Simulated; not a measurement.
## Bands by layer and vacuum level of bilayer T-HfS2

How far below the vacuum do the levels of bilayer T-HfS2 lie, and where along the normal do they sit?

Program: an electronic-structure code. Level of theory: DFT, PBE, plane-wave PAW, default files, scalar-relativistic, in the first sound run; inputs show where later runs differ. Results are calculated unless marked as measured.

## 1. Starting point

Symmetry: P-3m1, No. 164, trigonal system. The conventional cell has a = 3.640 Å, b = 3.640 Å, c = 6.056 Å, α = 90.00°, β = 90.00°, γ = 120.00°. Hf has 6 S at 2.54 Å nearest. S has 3 Hf at 2.54 Å nearest. Farther neighbours and most contacts between anions are not listed.

## 2. The crystal that the slab is cut from

The crystal itself, as given and without relaxation, is the reference for what the surface changes.

Contents of input.yaml:

```yaml
crystal:
  lattice:
    - [3.63966418, 0.0, 0.0]
    - [-1.81983209, 3.1520416411, 0.0]
    - [0.0, 0.0, 6.05556247]
  atoms:
    - { symbol: Hf, position: [0.0, 0.0, 0.0] }
    - { symbol: S, position: [0.3333333333, 0.6666666667, 0.23604795] }
    - { symbol: S, position: [0.6666666667, 0.3333333333, 0.76395205] }
kpoints:
  mp_grid: { grid: [12, 12, 6] }
scf:
  occupations: { method: fermi_dirac, width: 0.02 }
  n_extra_bands: 12
hamiltonian:
  xc: pbe
  pseudopotentials: { kind: paw }
output:
  forces: true
  stress: true
  efg: { contact_densities: true }
  dos:
    projected: true
    de: 0.05
    e_range: [-30, 12]
    nscf_kmesh: { grid: [12, 12, 8] }
```

The run is started by

```
dft run input.yaml --threads 4 --pin off --max-ram 12288MiB --backend cpu --events-out ev --progress --plain --runs-dir out
```

Numbers of over 12 decimals in the logs are rounded to 6 here.

Log:

```text
scf.n_extra_bands = 12 over 19 filled bands (N_el = 38.0): the run solves 31 bands
Hf: output.efg is read without spin–orbit coupling, which moves field gradients at and beside such atoms by some per cent and up to a factor of two; PAW files take it under magnetization.noncollinear and magnetization.spin_orbit
Engine: dft, aarch64-unknown-linux-gnu
Pseudopotentials: kind: paw
Pseudopotential: Hf, paw, valence charge 26, recommended cutoff 420 eV (normal), Hf.paw
Pseudopotential: S, paw, valence charge 6, recommended cutoff 420 eV (normal), S.paw
Functional definition: PBE
  parameter kappa = 0.804
  parameter beta = 0.066725
  exchange = pbe_x(kappa = kappa, mu = beta*pi^2/3)
  correlation = pbe_c(beta = beta)
Crystal: 3 atoms, lattice volume = 69.472 Å³
Basis set: ecut = 420 eV, 1317 PW (Γ), exchange–correlation on 50×50×90 points (8 copies of the dense FFT grid, shifted against one another)
Bands: 31, of which v1, the nominal top of the filled ones, is band 19 counted from 1 (18 counted from 0)
Symmetry: 12 space group operations
Space group: P-3m1 (ITA 164), of the structure as read, at distance tolerance 4.1e-5 Å
k-points: 100 of 864
Non-local potential: Hf, projectors of the file, l = 0: 3, l = 1: 2, l = 2: 2, l = 3: 3
Non-local potential: S, projectors of the file, l = 0: 2, l = 1: 2, l = 2: 2
PAW form: soft (Blöchl's): semilocal exchange-correlation on the pseudo side does not see the compensation charge
PAW one-centre angular grid: Hf, 590 points (default); XC on 64 Gauss nodes
PAW one-centre angular grid: S, 110 points (default); XC on 64 Gauss nodes
Initial density: superposition of atomic densities (neutral atoms: chi_scale 0, normalization atom), corrected by the library's trained network
Initial wavefunctions: pseudopotential atomic-orbital guess
Functional: x = pbe(κ = 0.804, μ = 0.219515), c = pbe(β = 0.066725)
SCF iter   1: F=—  HF=-17530.188976 eV  |F-HF|=—  |Δ(HF+E_count)|=         —  Δρ=1.36e-3  dr2=6.12e-4  ethr=1.77e-3  ⟨swp⟩=6.1  Hψ=14030  notcnv=0  defer=68
preconditioner: auto → Resta (q_TF=auto, 2.467 Å⁻¹)  ε∞=3.5  [insulator: Δε(μ)=1.183 eV  Ē_g=15.584 eV  σ=0.020 eV  W_gap=1.00  n_scr=22 (ndim 8)  ℏωp=24.4 eV  f_vac=0.109  D(μ)=0.00/eV (n_scr^D=0)  ε∞_Penn≈3.5]
SCF iter   2: F=—  HF=-17530.188339 eV  |F-HF|=—  |Δ(HF+E_count)|=   6.37e-4  Δρ=8.10e-4  dr2=2.70e-4  ethr=1.61e-6  ⟨swp⟩=2.5  Hψ=6303  notcnv=0  defer=519
SCF iter   3: F=—  HF=-17530.188721 eV  |F-HF|=—  |Δ(HF+E_count)|=   3.83e-4  Δρ=2.99e-4  dr2=1.96e-4  ethr=7.10e-7  ⟨swp⟩=2.0  Hψ=4589  notcnv=0  defer=519
SCF iter   4: F=—  HF=-17530.188672 eV  |F-HF|=—  |Δ(HF+E_count)|=   4.98e-5  Δρ=1.38e-4  dr2=4.16e-5  ethr=5.17e-7  ⟨swp⟩=2.8  Hψ=4104  notcnv=0  defer=519
SCF iter   5: F=—  HF=-17530.188655 eV  |F-HF|=—  |Δ(HF+E_count)|=   1.62e-5  Δρ=1.50e-4  dr2=4.25e-5  ethr=1.10e-7  ⟨swp⟩=3.0  Hψ=4617  notcnv=0  defer=519
SCF iter   6: F=—  HF=-17530.188646 eV  |F-HF|=—  |Δ(HF+E_count)|=   9.13e-6  Δρ=3.99e-5  dr2=2.92e-6  ethr=1.10e-7  ⟨swp⟩=2.1  Hψ=3898  notcnv=0  defer=519
SCF iter   7: F=—  HF=-17530.188647 eV  |F-HF|=—  |Δ(HF+E_count)|=   2.58e-7  Δρ=1.81e-5  dr2=6.44e-7  ethr=7.69e-9  ⟨swp⟩=2.0  Hψ=3023  notcnv=0  defer=519
SCF iter   8: F=-17530.188647 eV  HF=-17530.188647 eV  |F-HF|=1.21e-8  |Δ(HF+E_count)|=   7.94e-8  Δρ=3.48e-6  dr2=2.00e-8  ethr=2.63e-10  ⟨swp⟩=7.8  Hψ=15121  notcnv=0
SCF 1 converged in 8 iterations: F = -17530.188647 eV  dr2 = 2.00e-8
  greatest PAW one-centre occupation: 0.999 electrons in one spin orbital (limit 2), on the Hf atom at site 0 (counted from 0), in its partial waves of l = 0
NSCF: frozen V_eff on 131 k-points
SCF converged after 8 iterations
Free energy (F): -17530.188647 eV
Harris-Foulkes:  -17530.188647 eV  (|F-HF|=1.21e-8)
Internal energy: -17530.188647 eV  (E = F + TS)
E sigma→0 (E₀):  -17530.188647 eV
Fermi energy:    9.017342 eV
--- Per-component energies (eV) ---
  E_band       = -229.885069
  E_kinetic    = 634.539200
  E_local      = -8468.120537  (includes V_loc(G=0)·N_el)
  E_nonlocal   = -1186.849094
  E_hartree    = 3908.138260
  E_xc         = -494.157623
  E_vxc        = -440.854629  (∫ρ·V_xc dr)
  E_paw        = -8127.434420  (= ΣΔE_a)
  E_vpaw       = 1415.132691  (= ΣTr[D̂ρ^β])
  E_aug_tail   = 0.000002  (compensation charges beyond the density's cutoff)
  E_ewald      = -3796.304433
  E_smearing   = -0.000000  (= −TS)
  E_closure    = 0.000000  (closes the sum)
  Σ components = -17530.188647   (vs F -17530.188647, Δ=0.00e0)
--- Forces (eV/Å), atoms counted from 1 ---
  atom   1  Hf     0.00000000     0.00000000     0.00000000
  atom   2  S      0.00000000    -0.00000000     0.21810010
  atom   3  S      0.00000000     0.00000000    -0.21810010
  max |Σ_I F_I| component: 5.55e-17 eV/Å
--- Stress (GPa, compression-positive) ---
        1.551637       0.000000       0.000000
        0.000000       1.551637       0.000000
        0.000000       0.000000       2.433206
  P = ⅓ Tr σ = 1.8455 GPa (18.455 kbar)
--- PAW observables at the nuclei: V_zz in 10²¹ V/m², potentials from the cell's mean, atoms counted from 1 ---
  atom   1  Hf V_zz =    -1.515401   η = 0.0000   by run symmetry: allowed
            electrostatic potential = -14172.309693 V   contact ρ = 7528586.923674 e/Å³
  atom   2  S  V_zz =    -0.617365   η = 0.0000   by run symmetry: allowed
            electrostatic potential = -1635.156217 V   contact ρ = 19767.530199 e/Å³
  atom   3  S  V_zz =    -0.617365   η = 0.0000   by run symmetry: allowed
            electrostatic potential = -1635.156217 V   contact ρ = 19767.530199 e/Å³
--- Band table (eV; the first three rows and the last of 100) ---
  k-point 0: bands = [... 15 lower, 5.6554, 8.3608, 8.3840, 8.3840, 10.4409, 10.4409, 11.1250, 13.9351, ... 8 higher]
  k-point 1: bands = [... 15 lower, 5.6618, 7.9848, 8.3616, 8.3616, 10.4335, 10.4335, 11.2267, 14.0701, ... 8 higher]
  k-point 2: bands = [... 15 lower, 5.6746, 7.2477, 8.3173, 8.3173, 10.4186, 10.4186, 11.3437, 14.2265, ... 8 higher]
  k-point 99: bands = [... 15 lower, 4.8177, 6.3912, 6.6577, 6.6577, 11.2051, 11.8753, 11.8753, 14.6459, ... 8 higher]
```

Elapsed: 7.3 s, on 4 threads of Arm Neoverse V1, shared host; peak memory 0.53 GiB; 24 s of CPU time.

The column dr2 measures how far the density is from self-consistency, as an energy; F and HF (Harris–Foulkes) agree once it is small.

This step gave:

| Item | Value |
| --- | --- |
| free energy | -17530.1886 eV |
| Fermi energy | 9.017 eV |
| symmetry operations | 12 |
| pressure | 1.845 GPa |
| gap on the k-mesh | 1.190 eV |
| zero of energy | valence-band maximum |
| share of occupied states in no projected shell | 0.0047 of the occupied states in the window |

The DOS has structure finer than the step of the table below, so its rows give means over 1 eV, whole bins alone (the curve runs from -14.5 to 10.9 eV). Peaks (eV: height): total -11.9: 106; Hf 4f -11.9: 105; S 3p -3.4: 3.30, -2.5: 4.14, -2.2: 3.81, -1.3: 3.11; S 3s -12.0: 3.21, -11.4: 5.41; Hf 5d -2.5: 1.97, 2.1: 2.06, 4.1: 5.02, 5.5: 2.13.

* holds the states left over by the projection beside any projected weight of its own. The DOS by E, zero at the valence-band maximum; means over each step; values in states/eV/cell:

```csv
E (eV),total,Hf 4f,S 3p,S 3s,Hf 5d,Hf 6s,Hf 6p*
-13,0.307,0.00805,0.00581,0.189,0.00201,0.0997,0.00114
-12,15.5,13.5,0.0387,1.53,0.253,0.174,0.0154
-11,2.19,0.485,0.0145,1.46,0.185,0.0214,0.0196
-10,0,0,0,0,0,0,0
-9,0,0,0,0,0,0,0
-8,0,0,0,0,0,0,0
-7,0,0,0,0,0,0,0
-6,0,0,0,0,0,0,0
-5,0.305,0,0.182,0.00589,0.0717,0.0416,0.00346
-4,1.99,9.8e-4,1.30,0.0813,0.422,0.160,0.0254
-3,3.29,0.00132,2.29,0.0567,0.824,0.0594,0.0563
-2,3.33,0.00246,2.47,0.0839,0.684,0.0227,0.0588
-1,2.64,0.00447,2.34,0.0328,0.207,0.00881,0.0487
0,0.447,0.00102,0.420,0.00204,0.0173,3.6e-4,0.00592
1,0.207,0,0.0428,0.00465,0.145,0.00652,0.00808
2,1.79,4.3e-4,0.318,0.0211,1.35,0.0342,0.0720
3,1.48,5.4e-4,0.322,0.00659,1.08,0.0145,0.0621
4,2.52,4.4e-4,0.307,0.00851,2.03,0.0992,0.0704
5,1.27,0,0.335,0.0663,0.656,0.0100,0.199
6,2.35,1.4e-4,0.589,0.119,1.03,0.0583,0.561
7,1.90,0,0.280,0.123,0.339,0.263,0.891
8,2.29,0,0.309,0.110,0.165,0.498,1.20
9,1.99,0,0.0720,0.0158,0.0699,0.0819,1.75
10,2.33,0,0.0624,0.0108,0.0669,0.0628,2.13
```

This run's widths, added to any smearing of the DOS itself: Gaussian 0.2 eV, Lorentzian 0.2 eV plus 0.05 an eV of depth. Intensity against binding energy, zero at the valence-band maximum; values in % of the maximum within 13 eV:

```csv
binding energy (eV),21.2 eV,60 eV,1486.7 eV,5414.7 eV,8047.8 eV
-1,1.53,0.766,0.144,0.225,0.275
0,9.74,4.23,0.336,0.588,0.735
1,52.2,22.2,1.34,3.05,4.05
2,68.7,29.7,2.02,6.19,8.59
3,60.0,25.6,1.85,5.89,8.23
4,40.9,18.3,1.51,5.01,7.53
5,7.97,3.86,0.608,1.33,1.86
6,1.78,1.35,0.563,0.748,0.880
7,0.886,1.23,0.769,0.907,1.01
8,0.544,1.59,1.19,1.36,1.48
9,0.372,2.67,2.15,2.43,2.65
10,0.271,6.29,5.05,5.83,6.46
11,-,31.4,22.3,28.3,33.2
12,-,92.6,92.9,93.0,92.8
13,-,14.7,12.9,14.4,15.8
14,-,4.24,3.80,4.12,4.41
```

Recipe: projected DOS times atomic cross section and asymmetry factor (linear light, 0° from the polarisation), occupied states only, Fermi edge at 300 K, a Lorentzian width of 0.2 eV growing by 0.05 eV per eV of binding energy, and a resolution of 0.2 eV. Curves are cut 10 eV under the photon energy, above any shell that the free atom's threshold puts out of reach, or at the lower edge of the window: 10.3 eV at 21.2 eV, 14.5 eV at 60 eV, 14.5 eV at 1486.7 eV, 14.5 eV at 5414.7 eV and 14.5 eV at 8047.8 eV. Matrix elements of the solid and inelastic losses aren't modelled, nor non-dipole terms, which matter above 3 keV.

How the area divides among the shells (%):

```csv
shell,21.2 eV,60 eV,1486.7 eV,5414.7 eV,8047.8 eV
Hf 6s,0.0,0.1,0.2,1.6,3.3
Hf 5d,34.3,16.8,2.7,10.5,13.1
Hf 4f,0.0,39.5,90.6,66.6,52.5
S 3s,0.0,16.3,4.4,19.0,28.8
S 3p,65.4,27.2,2.1,2.1,2.0
```

Cross sections used, in Mb an electron:

```csv
shell,21.2 eV,60 eV,1486.7 eV,5414.7 eV,8047.8 eV
Hf 6s,0.019,0.012,2.0e-4,2.1e-5,1.0e-5
Hf 5d,4.4,0.33,1.0e-3,4.1e-5,1.2e-5
Hf 4f,-,0.17,0.0073,6.2e-5,1.2e-5
S 3s,-,0.19,9.8e-4,4.3e-5,1.5e-5
S 3p,1.1,0.18,2.5e-4,3.5e-6,8.4e-7
```

## 3. Relaxing the atoms

System of this step: HfS2. The cell holds 6 atoms: 4 S and 2 Hf. Its edges and angles: a = 3.640 Å, b = 3.640 Å, c = 23.914 Å, α = 90.0°, β = 90.0°, γ = 120.0°. It derives from HfS2. How the cell was made: sheets cut from a layered crystal; 2 sheets. Regions: L1, 1 atom (1 S); L2, 1 atom (1 Hf); L3, 1 atom (1 S); rest, 3 atoms (2 S and 1 Hf). Vacuum lies along c.

The cut or typed positions aren't at rest, and spectra shift with geometry, so the relaxation comes first. A dispersion term is on, which sets the spacing of the sheets.

Contents of input.yaml:

```yaml
crystal:
  lattice:
    - [3.63966418, 0.0, 0.0]
    - [-1.81983209, 3.152041641, 0.0]
    - [0.0, 0.0, 23.9143686843]
  atoms:
    - { symbol: S, position: [0.333333333, 0.666666667, 0.686381016] }
    - { symbol: Hf, position: [0.0, 0.0, 0.62660929] }
    - { symbol: S, position: [0.666666667, 0.333333333, 0.566837563] }
    - { symbol: S, position: [0.333333333, 0.666666667, 0.433162437] }
    - { symbol: Hf, position: [0.0, 0.0, 0.37339071] }
    - { symbol: S, position: [0.666666667, 0.333333333, 0.313618984] }
kpoints:
  mp_grid: { grid: [6, 6, 1] }
scf:
  occupations: { method: fermi_dirac, width: 0.02 }
  n_extra_bands: 8
hamiltonian:
  xc: pbe
  pseudopotentials: { kind: paw }
  dispersion: d3bj
output:
  forces: true
  write_potential: true
  volumetric_format: []
relax:
  f_tol: 0.03
  max_steps: 45
  cell: { fix: [c, alpha, beta] }
```

Log:

```text
[...]
Crystal: 6 atoms, lattice volume = 274.355 Å³
Basis set: ecut = 420 eV, 5275 PW (Γ), exchange–correlation on 50×50×320 points (8 copies of the dense FFT grid, shifted against one another)
Bands: 46, of which v1, the nominal top of the filled ones, is band 38 counted from 1 (37 counted from 0)
Symmetry: 12 space group operations
[...]
k-points: 7 of 36
[...]
SCF iter   1: F=—  HF=-35061.984271 eV  |F-HF|=—  |Δ(HF+E_count)|=         —  Δρ=1.03e-3  dr2=5.33e-3  ethr=1.77e-3  ⟨swp⟩=7.6  Hψ=1299  notcnv=0
[...]
SCF iter   7: F=-35061.985552 eV  HF=-35061.985552 eV  |F-HF|=7.66e-8  |Δ(HF+E_count)|=   4.19e-7  Δρ=3.87e-6  dr2=6.65e-8  ethr=1.32e-10  ⟨swp⟩=10.3  Hψ=2543  notcnv=0
SCF 1 converged in 7 iterations: F = -35061.985552 eV  dr2 = 6.65e-8
[...]
relax step   1: F+E_penalty+E_count = -35061.98555239 eV  Δ(F+E_penalty+E_count) = +0.000e0 eV  max|allowed force component| = 2.299e-1 eV/Å  Δτ_max = 0.0000 Å  P = -0.007 GPa  Ω = 274.355 Å³  fix = [c, alpha, beta]  reactions: c +0.326 GPa  (7 SCF iters, dr2 threshold 1.00e-7 eV, accepted)
Crystal: 6 atoms, lattice volume = 266.620 Å³
Basis set: ecut = 420 eV, 5089 PW (Γ), exchange–correlation on 50×50×320 points (8 copies of the dense FFT grid, shifted against one another)
[...]
iter 1 solved again at ethr=2.32e-4 eV; its pass at ethr=3.10e-3 eV (dr2=1.76e-1 eV) is discarded
[...]
SCF iter   8: F=-35061.983589 eV  HF=-35061.983589 eV  |F-HF|=2.09e-8  |Δ(HF+E_count)|=   3.01e-7  Δρ=6.00e-6  dr2=9.60e-8  ethr=7.89e-10  ⟨swp⟩=10.4  Hψ=2899  notcnv=0
SCF 2 converged in 8 iterations: F = -35061.983589 eV  dr2 = 9.60e-8
relax step   2: F+E_penalty+E_count = -35061.98358855 eV  Δ(F+E_penalty+E_count) = +1.964e-3 eV  max|allowed force component| = 3.824e-1 eV/Å  Δτ_max = 0.1911 Å  P = -0.424 GPa  Ω = 266.620 Å³  energy of the carried Pulay correction = +5.564e-4 eV  fix = [c, alpha, beta]  (8 SCF iters, dr2 threshold 6.00e-7 eV, rejected (line search))
Crystal: 6 atoms, lattice volume = 271.302 Å³
Basis set: ecut = 420 eV, 5215 PW (Γ), exchange–correlation on 50×50×320 points (8 copies of the dense FFT grid, shifted against one another)
[...]
SCF iter  11: F=-35062.009490 eV  HF=-35062.009490 eV  |F-HF|=5.82e-11  |Δ(HF+E_count)|=  7.28e-11  Δρ=4.46e-8  dr2=1.09e-11  ethr=1.00e-12  ⟨swp⟩=6.9  Hψ=1676  notcnv=0
SCF 3 converged in 11 iterations: F = -35062.009490 eV  dr2 = 1.09e-11
relax step   3: F+E_penalty+E_count = -35062.00948979 eV  Δ(F+E_penalty+E_count) = -2.394e-2 eV  max|allowed force component| = 2.553e-2 eV/Å  Δτ_max = 0.0915 Å  P = -0.117 GPa  Ω = 271.302 Å³  energy of the carried Pulay correction = +2.177e-4 eV  fix = [c, alpha, beta]  reactions: c -0.177 GPa  (11 SCF iters, accepted)
[...]
relax step   4: F+E_penalty+E_count = -35062.01288347 eV  Δ(F+E_penalty+E_count) = -3.394e-3 eV  max|allowed force component| = 4.339e-2 eV/Å  Δτ_max = 0.0430 Å  P = +0.099 GPa  Ω = 270.087 Å³  energy of the carried Pulay correction = +3.051e-4 eV  fix = [c, alpha, beta]  reactions: c -0.002 GPa  (8 SCF iters, dr2 threshold 1.90e-8 eV, accepted)
[...]
relax step   5: F+E_penalty+E_count = -35062.01362741 eV  Δ(F+E_penalty+E_count) = -7.439e-4 eV  max|allowed force component| = 5.749e-3 eV/Å  Δτ_max = 0.0378 Å  P = -0.012 GPa  Ω = 271.057 Å³  energy of the carried Pulay correction = +2.353e-4 eV  fix = [c, alpha, beta]  reactions: c +0.023 GPa  (7 SCF iters, dr2 threshold 1.18e-7 eV, accepted)
[...]
SCF iter   7: F=-35062.013373 eV  HF=-35062.013373 eV  |F-HF|=2.18e-11  |Δ(HF+E_count)|=  7.28e-12  Δρ=3.67e-8  dr2=6.34e-12  ethr=1.00e-12  ⟨swp⟩=6.6  Hψ=1757  notcnv=0
SCF 6 converged in 7 iterations: F = -35062.013373 eV  dr2 = 6.34e-12
relax step   6: F+E_penalty+E_count = -35062.01337257 eV  Δ(F+E_penalty+E_count) = +2.548e-4 eV  max|allowed force component| = 5.783e-3 eV/Å  Δτ_max = 0.0000 Å  P = -0.013 GPa  Ω = 271.057 Å³  fix = [c, alpha, beta]  reactions: c +0.023 GPa  stress off target by 3.08e-2 GPa on what of the cell is left free  SCF on the basis re-selected at this cell (its energy is not comparable with the rows above)  (7 SCF iters)
basis re-selected at this cell: Δ(F+E_penalty+E_count) = +2.548e-4 eV, ΔP = -0.001 GPa vs the last step (what re-selecting the basis moved, of the pressure what is left beyond the Pulay correction that the steps carried, after the strain that the cell walked since its last selection, with what the two solves' SCF thresholds leave and, on support functions, any second-order correction that the steps lacked; it is no m [...]
SCF converged after 7 iterations
Free energy (F): -35062.013373 eV
[...]
Internal energy: -35062.013373 eV  (E = F + TS)
E sigma→0 (E₀):  -35062.013373 eV
Fermi energy:    1.805513 eV
[...]
--- Forces (eV/Å), atoms counted from 1 ---
  atom   1  S      0.00000000    -0.00000000     0.00245785
  atom   2  Hf    -0.00000000     0.00000000     0.00262466
  atom   3  S      0.00000000     0.00000000     0.00578265
  atom   4  S      0.00000000    -0.00000000    -0.00578265
  atom   5  Hf    -0.00000000    -0.00000000    -0.00262466
  atom   6  S      0.00000000     0.00000000    -0.00245785
  max |Σ_I F_I| component: 8.67e-19 eV/Å
--- Stress (GPa, compression-positive) ---
       -0.030802       0.000000      -0.000000
        0.000000      -0.030802      -0.000000
       -0.000000      -0.000000       0.022951
  P = ⅓ Tr σ = -0.0129 GPa (-0.129 kbar)
--- Band table (eV; the first three rows and the last of 7) ---
  k-point 0: bands = [... 34 lower, 1.1484, 1.1484, 1.2373, 1.2373, 3.2468, 3.2468, 3.2753, 3.2753, ... 4 higher]
  k-point 1: bands = [... 34 lower, 0.4798, 0.5461, 0.6660, 1.0158, 3.1096, 3.1345, 4.0324, 4.0439, ... 4 higher]
  k-point 2: bands = [... 34 lower, 0.0509, 0.0794, 0.2220, 0.5243, 2.5765, 2.6419, 4.9305, 4.9845, ... 4 higher]
  k-point 6: bands = [... 34 lower, -0.7884, -0.5868, -0.5868, -0.4553, 3.9626, 4.0745, 4.7092, 4.7092, ... 4 higher]
--- Relaxed structure (5 steps of the walk, 4 accepted, 1 SCFs on fresh bases) ---
  F+E_penalty+E_count = -35062.01337257 eV   max|allowed force component| = 5.783e-3 eV/Å   (the final SCF, on the basis selected at the relaxed cell)
  cell:  # Å, volume = 271.0573 Å³
    - [3.617727, 0.0, 0]
    - [-1.808863, 3.133043, 0]
    - [0, 0, 23.9143686843]
  atoms:
    - { symbol: S, position: [0.333333, 0.666667, 0.681293] }
    - { symbol: Hf, position: [-2.977639935845247e-18, 0, 0.620486] }
    - { symbol: S, position: [0.666667, 0.333333, 0.559802] }
    - { symbol: S, position: [0.333333, 0.666667, 0.440198] }
    - { symbol: Hf, position: [2.977639935845249e-18, 0, 0.379514] }
    - { symbol: S, position: [0.666667, 0.333333, 0.318707] }
```

Wall time 11 s (4 threads); peak memory 0.69 GiB; 39 s of CPU time.

The steps of the relaxation:

```csv
step,energy less that of the first step (eV),largest force component (eV/Å),pressure (GPa),volume (Å³)
1,0.0000,0.2299,-0.01,274.35
2,0.0020,0.3824,-0.42,266.62
3,-0.0239,0.0255,-0.12,271.30
4,-0.0273,0.0434,0.10,270.09
5,-0.0281,0.0057,-0.01,271.06
6*,-0.0278,0.0058,-0.01,271.06
```

Relaxation steps marked * repeat the geometry before them on a plane-wave basis chosen anew for their cell, so energy and pressure can jump there. Relaxation step 2 was tried and not accepted.

The run keeps the 12 symmetry operations that it works with, so distortions that break them were not tested.

```csv
cell as run,before,after,change
a (Å),3.640,3.618,-0.6 %
b (Å),3.640,3.618,-0.6 %
```

The atoms that moved most (Å, along periodic axes as changes of fractional coordinates times the final cell, across vacuum about the mean position):

```csv
atom,dx,dy,dz,length
S3,0.000,0.000,-0.168,0.168
S4,0.000,0.000,0.168,0.168
Hf5,0.000,0.000,0.146,0.146
Hf2,0.000,0.000,-0.146,0.146
S1,0.000,0.000,-0.122,0.122
S6,0.000,0.000,0.122,0.122
```

Final coordinates:

```xyz
6
Lattice="3.6177 0.0000 0.0000 -1.8089 3.1330 0.0000 0.0000 0.0000 23.9144" Properties=species:S:1:pos:R:3
S     0.0000    2.0887   16.2927
Hf    0.0000    0.0000   14.8385
S     1.8089    1.0443   13.3873
S     0.0000    2.0887   10.5271
Hf    0.0000    0.0000    9.0758
S     1.8089    1.0443    7.6217
```

A gap read on the k-mesh alone can miss the band edges.

Numbers from this step:

```yaml
free_energy: -35062.0134 eV
fermi_energy: 1.806 eV
pressure: -0.01288 GPa
gap_on_the_k_mesh: 1.145 eV
ionisation_potential_upper_face: 6.323 eV
upper_vacuum_level_less_the_lowest_empty_level_kohn_sham_affinity: 5.179 eV
ionisation_potential_lower_face: 6.323 eV
```

The relaxation ends with a largest force component of 0.0058 eV/Å.

(Part 1 of 3 ends here.)

[Logs are printed without paths, hosts, clocks, repeated set-up lines and the standing remarks that a program may print on its own settings, such as how far it seeks lower states.]

[Hosts, paths, dates, database ids (printed as entryN), source tags and the programs' standing remarks are cut or masked in the printed files.]

[Maps of the electrostatic potential energy from the program leave out the sawtooth potential of an applied field or a dipole correction, so their vacuum need not be flat; work functions include it.]
